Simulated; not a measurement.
# CuI (Marshite, F-43m) at temperature and pressure, part 2 of 2

Wanted: expansion, heat capacity and stiffness of CuI (Marshite) along isobars.

DFT RPBE, scalar-relativistic, plane waves, PAW.

So far, principal linear expansion coefficients at 298 K (× 1e-6/K): step 7 (the quasi-harmonic study, pressure 2 GPa) 21.3.

The database entry behind the starting cell differs from later determinations by our own check (about 0.15 % long (mineral sample)), so it need not match the best structure at ambient conditions.

## (9) Phonons on strained cells, pressure 10 GPa

input.yaml

```yaml
crystal:
  lattice:
    - [0.0, 2.903996211, 2.903996211]
    - [2.903996211, 0.0, 2.903996211]
    - [2.903996211, 2.903996211, 0.0]
  atoms:
    - { symbol: Cu, position: [0.25, 0.25, 0.25] }
    - { symbol: I, position: [0.0, 0.0, 0.0] }
kpoints:
  mp_grid: { grid: [8, 8, 8] }
hamiltonian:
  xc: rpbe
scf:
  occupations: { method: fixed }
output:
  eigenvalues: true
phonons:
  method: dfpt
  qmesh: [4, 4, 4]
  temperatures: { t_max: 500.0, t_step: 25 }
  thermal_expansion: { pressure: 10.0 }
```

Started as:

```
$ dft run input.yaml --threads 4 --pin off --max-ram 8192MiB --backend cpu --events-out ev --progress --plain --runs-dir out
```

Run time: 13 min. Hardware: 4 threads of Intel Xeon Platinum 8375C at 2.90GHz (Ice Lake), shared host; peak memory 1.9 GiB.

This step gave:

| Quantity | Value |
| --- | --- |
| pressure | 9.994 GPa |
| gap on the k-mesh | 1.632 eV |
| volume expansion coefficient at 298 K | 9.535 1e-6/K |
| C_P at 298 K | 24.04 J/mol-atom/K |
| entropy at 298 K | 43.83 J/mol-atom/K |
| isothermal bulk modulus at 298 K | 70.87 GPa |
| Grüneisen parameter at 298 K | 0.4165 |
| volume at 298 K | 24.58 Å³/atom |
| principal linear expansion coefficients at 298 K | 3.178, 3.178, 3.178 1e-6/K |

Strained cells of the study; zero-point energy where phonons were solved; the pressures are stresses at a fixed cutoff and can carry an offset from the finite basis. Expansion cells, by row:

```csv
cell,|a| (Å),|b| (Å),|c| (Å),V (Å³/atom),E - E_lowest (meV/atom),"pressure, compression positive (GPa)",gap (eV),zero-point energy (meV/atom)
1,4.107,4.107,4.107,24.49,43.22,9.947,1.632,-
2,4.14,4.14,4.14,25.08,9.616,8.172,1.557,-
3,4.074,4.074,4.074,23.91,82.79,11.92,1.709,-
4,4.107,4.107,4.107,24.49,42.96,9.934,1.631,23.25
5,4.128,4.128,4.128,24.86,21.28,8.802,1.584,22.69
6,4.117,4.117,4.117,24.67,32.55,9.396,1.609,22.99
7,4.136,4.136,4.136,25.01,13.23,8.37,1.566,22.46
8,4.066,4.066,4.066,23.77,93.43,12.43,1.728,-
9,4.087,4.087,4.087,24.13,66.97,11.14,1.679,-
10,4.15,4.15,4.15,25.28,0,7.641,1.534,-
```

Quasi-harmonic; a, b, c are the run's own cell vectors. Expansion, by row:

```csv
T (K),a (Å),b (Å),c (Å),alpha (deg),beta (deg),gamma (deg),cell volume (Å³/cell),alpha_a (1e-6/K),alpha_b (1e-6/K),alpha_c (1e-6/K),alpha_V (1e-6/K),C_P (J/mol-atom/K),C_V (J/mol-atom/K),S (J/mol-atom/K),B_T (GPa),B_S (GPa),Grueneisen,extrapolation,fit error (1e-6/K)
0,4.111,4.111,4.111,60,60,60,49.13,0,0,0,0,0,0,0,77.39,77.39,-,0,0
25,4.111,4.111,4.111,60,60,60,49.12,-4.54,-4.54,-4.54,-13.63,6.028,6.023,3.817,77.21,77.27,-2.585,0,0.01
50,4.11,4.11,4.11,60,60,60,49.11,-4.06,-4.06,-4.06,-12.17,11.04,11.03,9.537,76.8,76.86,-1.252,0,0.01
75,4.11,4.11,4.11,60,60,60,49.1,-1.97,-1.97,-1.97,-5.91,15.51,15.5,14.9,76.28,76.3,-0.43,0,0.01
100,4.11,4.11,4.11,60,60,60,49.09,-0.34,-0.34,-0.34,-1.01,18.52,18.52,19.81,75.7,75.7,-0.061,0,0.01
125,4.11,4.11,4.11,60,60,60,49.09,0.75,0.75,0.75,2.25,20.41,20.4,24.16,75.1,75.1,0.122,0,0.01
150,4.11,4.11,4.11,60,60,60,49.1,1.47,1.47,1.47,4.42,21.61,21.61,27.99,74.49,74.5,0.225,0,0.01
175,4.11,4.11,4.11,60,60,60,49.1,1.98,1.98,1.98,5.94,22.41,22.41,31.39,73.88,73.9,0.289,0,0.01
200,4.111,4.111,4.111,60,60,60,49.11,2.35,2.35,2.35,7.04,22.97,22.95,34.42,73.26,73.29,0.332,0,0.01
225,4.111,4.111,4.111,60,60,60,49.12,2.63,2.63,2.63,7.88,23.36,23.35,37.15,72.65,72.69,0.363,0,0.01
250,4.111,4.111,4.111,60,60,60,49.13,2.85,2.85,2.85,8.55,23.66,23.64,39.63,72.04,72.09,0.385,0,0.01
275,4.111,4.111,4.111,60,60,60,49.14,3.03,3.03,3.03,9.1,23.88,23.85,41.89,71.43,71.5,0.403,0,0.01
298.1,4.112,4.112,4.112,60,60,60,49.15,3.18,3.18,3.18,9.54,24.04,24.01,43.83,70.87,70.95,0.417,0,0.01
300,4.112,4.112,4.112,60,60,60,49.15,3.19,3.19,3.19,9.57,24.05,24.02,43.98,70.82,70.91,0.417,0,0.01
325,4.112,4.112,4.112,60,60,60,49.17,3.33,3.33,3.33,9.98,24.19,24.16,45.91,70.22,70.32,0.429,0,0.01
350,4.112,4.112,4.112,60,60,60,49.18,3.45,3.45,3.45,10.35,24.3,24.26,47.7,69.62,69.73,0.44,0,0.01
375,4.113,4.113,4.113,60,60,60,49.19,3.56,3.56,3.56,10.69,24.39,24.35,49.38,69.03,69.15,0.449,0,0.01
400,4.113,4.113,4.113,60,60,60,49.2,3.67,3.67,3.67,11.01,24.47,24.42,50.96,68.44,68.57,0.457,0,0.01
425,4.114,4.114,4.114,60,60,60,49.22,3.77,3.77,3.77,11.3,24.53,24.48,52.45,67.85,68,0.464,0,0.02
450,4.114,4.114,4.114,60,60,60,49.23,3.86,3.86,3.86,11.59,24.59,24.53,53.85,67.27,67.43,0.471,0,0.02
475,4.114,4.114,4.114,60,60,60,49.25,3.96,3.96,3.96,11.87,24.64,24.57,55.18,66.69,66.87,0.478,0,0.02
500,4.115,4.115,4.115,60,60,60,49.26,4.05,4.05,4.05,12.14,24.68,24.61,56.45,66.11,66.31,0.484,0,0.02
```

The expansion coefficient by temperature; values in 1e-6/K:

```csv
temperature (K),volume,principal 1
0,0,0
25,-13.6,-4.54
50,-12.2,-4.06
75,-5.91,-1.97
100,-1.01,-0.34
125,2.25,0.75
150,4.42,1.47
175,5.94,1.98
200,7.04,2.35
225,7.88,2.63
250,8.55,2.85
275,9.1,3.03
298,9.54,3.18
300,9.57,3.19
325,9.98,3.33
350,10.3,3.45
375,10.7,3.56
400,11.0,3.67
425,11.3,3.77
450,11.6,3.86
475,11.9,3.96
500,12.1,4.05
```

Changing the pressure (2 → 10 GPa) takes the volume expansion at 298 K from 63.9 to 9.54 × 10⁻⁶/K and B_T from 35.5 to 70.9 GPa.

## (10) Results

```json
{
 "settings of these figures": "RPBE, 487.2 eV, k 8×8×8, q 4×4×4, 2 GPa",
 "volume expansion coefficient at 298 K": "63.93 1e-6/K",
 "C_P at 298 K": "25.20 J/mol-atom/K",
 "entropy at 298 K": "47.81 J/mol-atom/K",
 "isothermal bulk modulus at 298 K": "35.47 GPa",
 "Grüneisen parameter at 298 K": "1.598",
 "volume at 298 K": "28.62 Å³/atom",
 "principal linear expansion coefficients at 298 K": "21.31, 21.31, 21.31 1e-6/K"
}
```

What this shows: Near room temperature and at 2 GPa CuI (Marshite) expands by 63.9 × 10⁻⁶/K in volume by RPBE, with C_P = 25.2 J/(mol K) per mole of atoms and B_T = 35.5 GPa. C_P at room temperature is 101 % of the classical 3R an atom; C_V is 98 %, and the rest is expansion work. Going from 2 to 10 GPa changes the volume expansion at 298 K from 63.9 to 9.54 × 10⁻⁶/K; since α = γC_V/(B V), it follows the bulk modulus (35.5 → 70.9 GPa) and the Grüneisen parameter (1.6 → 0.42). The interpolation has no quadrupole term, so branches near the zone centre are less sure, since this crystal has sites that are not centres of inversion. The PAW files were made for PBE and are used here under another functional, for which the program regenerates the frozen cores.

[Logs are printed without paths, hosts, clocks, repeated set-up lines and the standing remarks that a program may print on its own settings, such as how far it seeks lower states.]

[Hosts, paths, dates, database ids (printed as entryN), source tags and the programs' standing remarks are cut or masked in the printed files.]

[A step with changed settings may run another functional than the one named; its input shows which.]

[Pressures of single members of a volume series are the stress at the run's cutoff; with an incomplete basis they can lie off −dE/dV of the same runs, and they are not shown converged.]
